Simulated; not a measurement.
**Charge state +2 of Sn_Li in LiF (Fm-3m)**

One charge state (+2) of a substitutional impurity in LiF (Fm-3m), run in a cell of 54 host atoms with 1 Li taken out and 1 Sn put in.

Main program and level: unnamed code; plane-wave PAW DFT, PBEsol; relaxation and single points of a defect supercell at fixed charge in a uniform background.

**1. The starting structure**

The cell holds 54 atoms: 26 Li, 27 F and 1 Sn. Its edges and angles: a = 8.499 Å, b = 8.499 Å, c = 8.499 Å, α = 60.0°, β = 60.0°, γ = 60.0°. It derives from LiF (space group Fm-3m). Nearest the centre at fractional (0.667, 0.667, 0.333): Sn51 at 0.00 Å, F28 at 2.00 Å, F34 at 2.00 Å, F32 at 2.00 Å, F44 at 2.00 Å, F46 at 2.00 Å, F50 at 2.00 Å, Li13 at 2.83 Å. The cell carries charge +2.

Structure file:

```xyz
54
Lattice="0.0000 6.0099 6.0099 6.0099 0.0000 6.0099 6.0099 6.0099 0.0000" Properties=species:S:1:pos:R:3 pbc="T T T"
Li    0.0000    0.0000    0.0000
F     2.0033    2.0033    2.0033
Li    2.0033    2.0033    0.0000
F     4.0066    4.0066    2.0033
Li    4.0066    4.0066    0.0000
F     6.0099    6.0099    2.0033
Li    2.0033    0.0000    2.0033
F     4.0066    2.0033    4.0066
Li    4.0066    2.0033    2.0033
F     6.0099    4.0066    4.0066
Li    6.0099    4.0066    2.0033
F     8.0132    6.0099    4.0066
Li    4.0066    0.0000    4.0066
F     6.0099    2.0033    6.0099
Li    6.0099    2.0033    4.0066
F     8.0132    4.0066    6.0099
Li    8.0132    4.0066    4.0066
F    10.0165    6.0099    6.0099
Li    0.0000    2.0033    2.0033
F     2.0033    4.0066    4.0066
Li    2.0033    4.0066    2.0033
F     4.0066    6.0099    4.0066
Li    4.0066    6.0099    2.0033
F     6.0099    8.0132    4.0066
Li    2.0033    2.0033    4.0066
F     4.0066    4.0066    6.0099
Li    4.0066    4.0066    4.0066
F     6.0099    6.0099    6.0099
Li    6.0099    6.0099    4.0066
F     8.0132    8.0132    6.0099
Li    4.0066    2.0033    6.0099
F     6.0099    4.0066    8.0132
Li    6.0099    4.0066    6.0099
F     8.0132    6.0099    8.0132
Li    8.0132    6.0099    6.0099
F    10.0165    8.0132    8.0132
Li    0.0000    4.0066    4.0066
F     2.0033    6.0099    6.0099
Li    2.0033    6.0099    4.0066
F     4.0066    8.0132    6.0099
Li    4.0066    8.0132    4.0066
F     6.0099   10.0165    6.0099
Li    2.0033    4.0066    6.0099
F     4.0066    6.0099    8.0132
Li    4.0066    6.0099    6.0099
F     6.0099    8.0132    8.0132
Li    6.0099    8.0132    6.0099
F     8.0132   10.0165    8.0132
Li    4.0066    4.0066    8.0132
F     6.0099    6.0099   10.0165
Sn    6.0099    6.0099    8.0132
F     8.0132    8.0132   10.0165
Li    8.0132    8.0132    8.0132
F    10.0165   10.0165   10.0165
```

The host's dielectric constants go in as inputs: 2.09 for the electrons alone, 9.46 with the ions, from a response run on this crystal (DFPT, PBEsol) at that run's own cell.

The cell's shortest repeat is 8.5 Å.

The run is spin-polarised, with the moment locked to 1 μB.

**2. Relaxation, PBEsol**

Each atom starts 0.05 Å or so off its site in a random direction: a symmetric start keeps its symmetry, and would miss off-centre moves and Jahn–Teller distortions. Forces are taken at one point at (¼, ¼, ¼). The cell holds 2 electrons fewer than the neutral one, with a uniform background that keeps it neutral on the whole. The electron count is odd, so at least one spin is unpaired; this run locks the moment at 1 μB.

File qp2_M1.relax/input.yaml:

```yaml
crystal:
  lattice:
    - [0.0, 2.00329385, 2.00329385]
    - [2.00329385, 0.0, 2.00329385]
    - [2.00329385, 2.00329385, 0.0]
  atoms:
    - { symbol: Li, position: [0.0, 0.0, 0.0] }
    - { symbol: F, position: [0.5, 0.5, 0.5] }
  supercell: [3, 3, 3]
  defects: [{ substitution: { at: 50, symbol: Sn } }]
total_charge: 2
basis:
  ecutwfc: 420
  xc_grid: 2
hamiltonian:
  xc: pbesol
  pseudopotentials: { kind: paw, paw: { folder: soft_1 }, xc_functional: pbe }
kpoints:
  mp_grid: { grid: [1, 1, 1], shift: [0.25, 0.25, 0.25] }
magnetization:
  spin_polarized: true
  initial_magnetization: 1
  spin_locking: { lock_magnetization: hard }
scf:
  occupations: { method: fixed }
  max_iter: 80
output:
  forces: true
  charged_corrections: { epsilon: 2.09, static_epsilon: 9.46 }
relax:
  f_tol: 0.02
  max_steps: 80
  random_displacement: { amplitude: 0.05, seed: 923 }
checkpoint:
  write: "../qp2_M1.relax.run"
  compress: false
  write_wavefunctions: true
  write_every: 100000
```

Launch:

```console
dft run input.yaml --threads 4 --pin off --max-ram 7536MiB --backend cpu --events-out ev --progress --plain --runs-dir out
```

Numbers of over 12 decimals in the logs are rounded to 6 here.

The log of the run:

```text
[... repeated set-up lines and file paths are left out, and long positions are rounded to six places ...]
Engine: dft, aarch64-unknown-linux-gnu
Pseudopotentials: kind: paw
Pseudopotential: Li, paw, valence charge 3, recommended cutoff 420 eV (normal), soft_1/Li.paw
Pseudopotential: F, paw, valence charge 7, recommended cutoff 420 eV (normal), soft_1/F.paw
Pseudopotential: Sn, paw, valence charge 14, recommended cutoff 420 eV (normal), soft_1/Sn.paw
Functional definition: PBEsol
  exchange = pbesol_x
  correlation = pbesol_c
Crystal: 54 atoms, lattice volume = 434.138 Å³
Basis set: ecut = 420 eV, 8441 PW (Γ), exchange–correlation on 120×120×120 points (8 copies of the dense FFT grid, shifted against one another)
Bands: 194, of which v1, the nominal top of the filled ones, is band 140 counted from 1 (139 counted from 0)
Symmetry: 1 space group operations
k-points: 1
Non-local potential: Li, projectors of the file, l = 0: 3, l = 1: 2, l = 2: 1
Non-local potential: F, projectors of the file, l = 0: 2, l = 1: 2, l = 2: 1
Non-local potential: Sn, projectors of the file, l = 0: 2, l = 1: 2, l = 2: 2, l = 3: 1
PAW form: soft (Blöchl's): semilocal exchange-correlation on the pseudo side does not see the compensation charge
PAW frozen core: F, regenerated for the run's functional, and the local potential with it (the file was generated under x = pbe(κ = 0.804, μ = 0.219515), c = pbe(β = 0.066725))
PAW frozen core: Sn, regenerated for the run's functional, and the local potential with it (the file was generated under x = pbe(κ = 0.804, μ = 0.219515), c = pbe(β = 0.066725))
PAW one-centre angular grid: Li, 110 points (default); XC on 64 Gauss nodes
PAW one-centre angular grid: F, 110 points (default); XC on 64 Gauss nodes
PAW one-centre angular grid: Sn, 590 points (default); XC on 64 Gauss nodes
Initial density: superposition of atomic densities (chi_scale 0.1, normalization cell, long waves kept (reshape's long-wave potential 0.50 eV rms))
Starting moments: Σ|m| = 1 μB on 54 of 54 sites
Initial wavefunctions: pseudopotential atomic-orbital guess
Functional: x = pbesol(κ = 0.804, μ = 0.123457), c = pbesol(β = 0.046)
SCF iter   1: F=—  HF=-32927.548252 eV  |F-HF|=—  |Δ(HF+E_count)|=         —  Δρ=3.90e-2 (↑3.39e-2 ↓3.90e-2)  dr2=1.56e1  dr2_m=2.05e-1  M=1.000 μB ∫|m|=1.033 μB  β_m=0.30  ethr=3.10e-3  ⟨swp⟩=5.0  Hψ=1387  notcnv=0  defer=102
preconditioner: auto → Resta (q_TF=auto, 2.534 Å⁻¹)  ε∞=2.8  [insulator: Δε(μ)=2.849 eV  Ē_g=19.497 eV  n_scr=112 (ndim 8)  ℏωp=26.3 eV  f_vac=0.000  ε∞_Penn≈2.8]
spin=Collinear: Resta preconditioning applied to the charge; magnetization (m = ρ↑ − ρ↓) channel mixes plain (no charge-response kernel on spin).
SCF iter   2: F=—  HF=-32926.434938 eV  |F-HF|=—  |Δ(HF+E_count)|=    1.11e0  Δρ=2.65e-2 (↑2.38e-2 ↓2.65e-2)  dr2=6.93e0  dr2_m=1.01e-1  M=1.000 μB ∫|m|=1.033 μB  β_m=0.57  ethr=3.10e-3  ⟨swp⟩=3.0  Hψ=643  notcnv=0  defer=103
SCF iter   3: F=—  HF=-32926.872781 eV  |F-HF|=—  |Δ(HF+E_count)|=   4.38e-1  Δρ=7.11e-3 (↑6.32e-3 ↓7.11e-3)  dr2=5.48e-1  dr2_m=3.49e-3  M=1.000 μB ∫|m|=1.044 μB  β_m=0.59  ethr=2.48e-3  ⟨swp⟩=3.0  Hψ=527  notcnv=0  defer=102
SCF iter   4: F=—  HF=-32926.862951 eV  |F-HF|=—  |Δ(HF+E_count)|=   9.83e-3  Δρ=1.45e-3 (↑1.45e-3 ↓1.42e-3)  dr2=2.91e-2  dr2_m=1.23e-4  M=1.000 μB ∫|m|=1.052 μB  β_m=0.67  ethr=1.97e-4  ⟨swp⟩=2.0  Hψ=592  notcnv=0  defer=104
SCF iter   5: F=—  HF=-32926.878075 eV  |F-HF|=—  |Δ(HF+E_count)|=   1.51e-2  Δρ=4.89e-4 (↑4.82e-4 ↓4.89e-4)  dr2=2.61e-3  dr2_m=2.16e-5  M=1.000 μB ∫|m|=1.053 μB  β_m=0.79  ethr=1.04e-5  ⟨swp⟩=3.0  Hψ=513  notcnv=0  defer=105
SCF iter   6: F=—  HF=-32926.881085 eV  |F-HF|=—  |Δ(HF+E_count)|=   3.01e-3  Δρ=3.32e-4 (↑3.18e-4 ↓3.32e-4)  dr2=9.51e-4  dr2_m=2.06e-6  M=1.000 μB ∫|m|=1.052 μB  β_m=0.68  ethr=9.35e-7  ⟨swp⟩=2.0  Hψ=518  notcnv=0  defer=105
SCF iter   7: F=—  HF=-32926.880965 eV  |F-HF|=—  |Δ(HF+E_count)|=   1.20e-4  Δρ=3.66e-5 (↑3.53e-5 ↓3.66e-5)  dr2=1.79e-5  dr2_m=2.07e-7  M=1.000 μB ∫|m|=1.052 μB  β_m=0.83  ethr=3.41e-7  ⟨swp⟩=2.0  Hψ=518  notcnv=0  defer=105
SCF iter   8: F=-32926.880974 eV  HF=-32926.880977 eV  |F-HF|=2.81e-6  |Δ(HF+E_count)|=   1.20e-5  Δρ=2.04e-5 (↑1.95e-5 ↓2.04e-5)  dr2=4.39e-6  dr2_m=1.29e-8  M=1.000 μB ∫|m|=1.052 μB  ethr=3.58e-9  ⟨swp⟩=4.0  Hψ=921  notcnv=0
SCF 1 converged in 8 iterations: F = -32926.880974 eV  dr2 = 4.39e-6
  greatest PAW one-centre occupation: 1.000 electrons in one spin orbital (limit 2), on the Li atom at site 48 (counted from 0), in its partial waves of l = 0
relax step   1: F+E_penalty+E_count = -32926.88097448 eV  Δ(F+E_penalty+E_count) = +0.000e0 eV  max|allowed force component| = 1.922e0 eV/Å  Δτ_max = 0.0000 Å  (8 SCF iters, dr2 threshold 1.00e-5 eV, accepted)
[... the SCF cycles and remarks between the steps are left out from here to the last step ...]
relax step   2: F+E_penalty+E_count = -32928.68183239 eV  Δ(F+E_penalty+E_count) = -1.801e0 eV  max|allowed force component| = 6.732e-1 eV/Å  Δτ_max = 0.0972 Å  (5 SCF iters, dr2 threshold 1.00e-4 eV, accepted)
relax step   3: F+E_penalty+E_count = -32929.22935532 eV  Δ(F+E_penalty+E_count) = -5.475e-1 eV  max|allowed force component| = 1.697e-1 eV/Å  Δτ_max = 0.1487 Å  (7 SCF iters, dr2 threshold 2.83e-5 eV, accepted)
relax step   4: F+E_penalty+E_count = -32929.26676792 eV  Δ(F+E_penalty+E_count) = -3.741e-2 eV  max|allowed force component| = 9.306e-3 eV/Å  Δτ_max = 0.0311 Å  (7 SCF iters, dr2 threshold 1.83e-6 eV, accepted)
iter 1 solved again at ethr=2.87e-11 eV; its pass at ethr=3.10e-3 eV (dr2=8.01e-8 eV) is discarded
SCF iter   1: F=—  HF=-32929.266768 eV  |F-HF|=—  |Δ(HF+E_count)|=         —  Δρ=2.65e-6 (↑2.43e-6 ↓2.65e-6)  dr2=8.05e-8  dr2_m=9.62e-10  M=1.000 μB ∫|m|=1.057 μB  β_m=0.30  ethr=2.87e-11  ⟨swp⟩=1.0  Hψ=914  notcnv=0  defer=101
SCF iter   2: F=-32929.266768 eV  HF=-32929.266768 eV  |F-HF|=4.75e-9  |Δ(HF+E_count)|=   1.80e-9  Δρ=1.36e-6 (↑1.34e-6 ↓1.36e-6)  dr2=2.95e-8  dr2_m=4.25e-10  M=1.000 μB ∫|m|=1.057 μB  ethr=2.87e-11  ⟨swp⟩=3.0  Hψ=807  notcnv=0
SCF 5 converged in 2 iterations: F = -32929.266768 eV  dr2 = 2.95e-8
relax step   5: F+E_penalty+E_count = -32929.26676795 eV  Δ(F+E_penalty+E_count) = -2.328e-8 eV  max|allowed force component| = 9.315e-3 eV/Å  Δτ_max = 0.0000 Å  (2 SCF iters, accepted)
NSCF: frozen V_eff on 1 k-points
the band table was solved once a step of the walk had ended and its energy, with any forces and stress, was formed, with the checks that follow a solve (1883 applications of the Hamiltonian). They found nothing against the state; [...]
SCF converged after 2 iterations
Magnetization: 1.0000 μB (140.0000 up, 139.0000 down)
Absolute magnetization: 1.0409 μB (∫|ρ↑−ρ↓|, with the PAW one-centre terms)
Spin contamination: 0.0004 ħ² per cell (⟨S²⟩ above its minimum at these occupations)
Per-site moments (μB) at R_I (Å): [(0.00148957, 0.796236), (-0.000122529, 0.781860), (5.9276829350219854e-5, 0.825226), [... 51 left out ...]
Free energy (F): -32929.266768 eV
Harris-Foulkes:  -32929.266768 eV  (|F-HF|=4.75e-9)
Internal energy: -32929.266768 eV  (E = F + TS)
E sigma→0 (E₀):  -32929.266768 eV
Fermi energy:    5.240913 (↑ 5.240913, ↓ 1.761716) eV
--- Per-component energies (eV) ---
  E_band       = -3060.949901
  E_kinetic    = 5963.613446
  E_local      = -18266.197081  (includes V_loc(G=0)·N_el)
  E_nonlocal   = 2004.814321
  E_hartree    = 6500.818632
  E_xc         = -2419.749025
  E_vxc        = -3045.215065  (∫ρ·V_xc dr)
  E_paw        = -10237.326067  (= ΣΔE_a)
  E_vpaw       = -2719.625631  (= ΣTr[D̂ρ^β])
  E_aug_tail   = 0.026026  (compensation charges beyond the density's cutoff)
  E_ewald      = -16476.697811
  E_core_change = 1.430791  (= ΣΔE_core)
  E_smearing   = -0.000000  (= −TS)
  E_closure    = -0.000000  (closes the sum)
  E_deformation_potential = 32.848698  (in the stress; not in F)
  Σ components = -32929.266768   (vs F -32929.266768, Δ=0.00e0)
--- Forces (eV/Å), atoms counted from 1 ---
  atom   1  Li     0.00063543     0.00041367     0.00800458
  atom   2  F     -0.00279520    -0.00346267     0.00033328
  [... 25 atoms left out ...]
  atom  28  F     -0.00538887     0.00621347     0.00581261
  [... 3 atoms left out ...]
  atom  32  F     -0.00745465     0.00799095     0.00931595
  [... 1 atom left out ...]
  atom  34  F     -0.00545119     0.00665629     0.00599594
  atom  35  Li     0.00471420     0.00201221    -0.00434087
  [... 8 atoms left out ...]
  atom  44  F      0.00882145    -0.00707676    -0.00102679
  [... 1 atom left out ...]
  atom  46  F      0.00609736    -0.00520081    -0.00718756
  atom  47  Li     0.00036125     0.00555017    -0.00677075
  [... 2 atoms left out ...]
  atom  50  F      0.00262155    -0.00644119    -0.00754635
  atom  51  Sn     0.00028540    -0.00116213    -0.00257855
  [... 1 atom left out ...]
  atom  53  Li     0.00311550     0.00299478    -0.00025236
  [... 1 atom left out ...]
  max |Σ_I F_I| component: 6.91e-5 eV/Å
--- Charged-cell corrections in eV (Makov–Payne, q = +2.000 e, ε = 9.460) ---
  F (periodic)     = -32929.266768  (uncorrected; the corrections below are reported, never added to it)
  E_corr1          = +1.161237  (monopole, q²α_M/2εL)
  F Makov-Payne    = -32928.105531  (F + E_corr1; no measured alignment; for a localised charge, not one spread in a band: unchecked)
  no potential alignment in this run, which stands beside a crystal: run the host's input off dft write-host-input, and read the two finished runs by dft place-levels (neither reads a slab, a wire or a sheet, whose cell leaves a vacuum)
--- Band table (eV) ---
  k-point 0 ↑: bands = ["-38.3457", "-38.3333", "-38.3299", "-38.3291", [... 186 left out ...] "18.6131", "18.7696", "18.7749", "18.8620"]
  k-point 0 ↓: bands = ["-38.3452", "-38.3327", "-38.3293", "-38.3286", [... 186 left out ...] "18.6547", "18.8040", "18.8091", "18.8988"]
--- Relaxed structure (5 steps of the walk, 5 accepted, 0 SCFs on fresh bases) ---
  F+E_penalty+E_count = -32929.26676795 eV   max|allowed force component| = 9.315e-3 eV/Å
  atoms:
    - { symbol: Li, position: [0.007341, 0.004609, -0.006042] }
    - { symbol: F, position: [0.167885, 0.165209, 0.165459] }
    [... 25 atoms left out ...]
    - { symbol: F, position: [0.492219, 0.490385, 0.507966] }
    [... 3 atoms left out ...]
    - { symbol: F, position: [0.491851, 0.839802, 0.158655] }
    [... 1 atom left out ...]
    - { symbol: F, position: [0.492875, 0.840456, 0.508754] }
    - { symbol: Li, position: [0.314518, 0.665375, 0.686458] }
    [... 8 atoms left out ...]
    - { symbol: F, position: [0.842736, 0.489510, 0.158217] }
    [... 1 atom left out ...]
    - { symbol: F, position: [0.843499, 0.490676, 0.508492] }
    - { symbol: Li, position: [0.667918, 0.312077, 0.686567] }
    [... 2 atoms left out ...]
    - { symbol: F, position: [0.843567, 0.840523, 0.158870] }
    - { symbol: Sn, position: [0.668063, 0.665275, 0.333225] }
    [... 1 atom left out ...]
    - { symbol: Li, position: [0.668031, 0.665434, 0.686512] }
    [... 1 atom left out ...]
```

It took 34 s on 4 threads of Arm Neoverse V1, shared host; peak memory 1.3 GiB.

The steps of the relaxation:

```csv
step,energy less that of the first step (eV),largest force component (eV/Å)
1,0.0000,1.9223
2,-1.8009,0.6732
3,-2.3484,0.1697
4,-2.3858,0.0093
5,-2.3858,0.0093
```

The atoms that moved most (Å, from the sites as typed, ahead of the random displacement, the mean shift of all atoms taken out):

```
atom      dx      dy      dz  length
Li15   0.002   0.121   0.121   0.171
 Li9  -0.120   0.120   0.001   0.170
Li39   0.120   0.003   0.121   0.170
Li13  -0.120   0.001   0.120   0.170
Li33  -0.001  -0.120  -0.120   0.170
Li45  -0.120  -0.003  -0.120   0.170
Li49  -0.120  -0.120  -0.003   0.170
Li53   0.120   0.120   0.002   0.169
```

The largest force component ends at 0.0093 eV/Å, within the tolerance of 0.02 eV/Å. The energy fell by 2.39 eV, counted from the randomly displaced start.

Neighbours of Sn51 at the end:

```
atom  distance (Å)
 F46         2.108
 F34         2.108
 F28         2.108
 F50         2.108
 F44         2.108
 F32         2.108
Li37         3.001
Li13         3.001
Li49         3.002
 Li9         3.002
Li47         3.003
Li39         3.003
Li15         3.003
Li21         3.003
Li45         3.003
Li53         3.003
```

(Part 1 of 2 ends here.)

[Logs are printed without paths, hosts, clocks, repeated set-up lines and the standing remarks that a program may print on its own settings, such as how far it seeks lower states.]

[Hosts, paths, dates, database ids (printed as entryN), source tags and the programs' standing remarks are cut or masked in the printed files.]

[A defect's name tells the site on which it was built; relaxed atoms can leave that site.]

[For some hosts the program warned that the k-mesh of the response run may be too coarse for force constants and the static dielectric constant; such warnings are not shown here.]
